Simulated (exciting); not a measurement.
BN, space group P6_3mc, N K edge of atom 1, with 4 B at 1.56 Å (tetrahedral, site symmetry 3m); the tensor is averaged over the atoms equivalent by symmetry. Method: exciting, all-electron LAPW+lo, PBE, exchange and screened direct term (singlet BSE), 6×6×3 shifted k points, 12 conduction bands, |G+q| up to 3 bohr⁻¹, full RPA screening with nempty = 30, Lorentzian half width 0.45 eV.

```xyz
4
Lattice="2.5360 0.0000 0.0000 -1.2680 2.1962 0.0000 0.0000 0.0000 4.1990" Properties=species:S:1:pos:R:3 pbc="T T T"
N     0.0000    1.4642    3.6741
N     1.2680    0.7321    1.5746
B     0.0000    1.4642    2.0995
B     1.2680    0.7321    0.0000
```

Energy from the Kohn–Sham onset, core level to the lowest empty state found on the meshes used; scaled to the maximum of the polarisation mean:

```
E (eV)  curve 1  curve 2
  -4.0     0.03     0.02
  -3.5     0.03     0.03
  -3.0     0.04     0.03
  -2.5     0.05     0.04
  -2.0     0.07     0.06
  -1.5     0.10     0.08
  -1.0     0.17     0.15
  -0.5     0.33     0.32
   0.0     0.83     0.45
   0.5     1.18     0.57
   1.0     0.88     0.74
   1.5     0.76     0.80
   2.0     0.82     0.83
   2.5     0.77     0.81
   3.0     0.70     0.80
   3.5     0.79     1.01
   4.0     0.69     1.03
   4.5     0.59     0.80
   5.0     0.56     0.68
   5.5     0.61     0.66
   6.0     0.80     0.68
   6.5     0.66     0.54
   7.0     0.48     0.41
   7.5     0.42     0.39
   8.0     0.38     0.36
   8.5     0.39     0.38
   9.0     0.30     0.37
   9.5     0.23     0.32
  10.0     0.20     0.24
  10.5     0.15     0.17
  11.0     0.12     0.13
  11.5     0.11     0.12
  12.0     0.09     0.13
  12.5     0.10     0.19
  13.0     0.12     0.24
  13.5     0.18     0.22
```

The database entry behind the starting cell has ideal inner coordinates that were not refined, so it need not match the best structure at ambient conditions.

Question: The curves are the diagonal elements of Im ε for ε ∥ c and ⊥ c. Which is which?

Curve 1: ε ∥ c, maxima 0.4 eV (1.20), 2.1 eV (0.82) and 6.0 eV (0.81); 2 lower ones aren't listed. Curve 2: ε ⊥ c, maxima 1.8 eV (0.83), 3.7 eV (1.11) and 5.8 eV (0.69); 2 lower ones aren't listed. A K edge probes the empty p states along ε, which follow the bonds' lengths and directions.

Measured cost of this study's runs, whether or not they are used above (exciting, PBE, LAPW, BN, 4 atoms), all on 2 MPI ranks of Intel Xeon at 2.50GHz (Skylake/Cascade Lake), shared host:

| run | k-mesh | empty bands | runs | wall time |
| --- | --- | --- | --- | --- |
| SCF | 7×7×4 | – | 2 | 54 to 60 s each |
| core-level BSE | 6×6×3 | 12 | 1 | 21 min |

Each time is that of one step. Some steps read the files of earlier runs, which need not all be listed here.

[Banner, clock and machine lines of the logs are left out without a mark of their own.]

[Logs are printed without paths, hosts, clocks, repeated set-up lines and the standing remarks that a program may print on its own settings, such as how far it seeks lower states.]

[Hosts, paths, dates, database ids (printed as entryN), source tags and the programs' standing remarks are cut or masked in the printed files.]
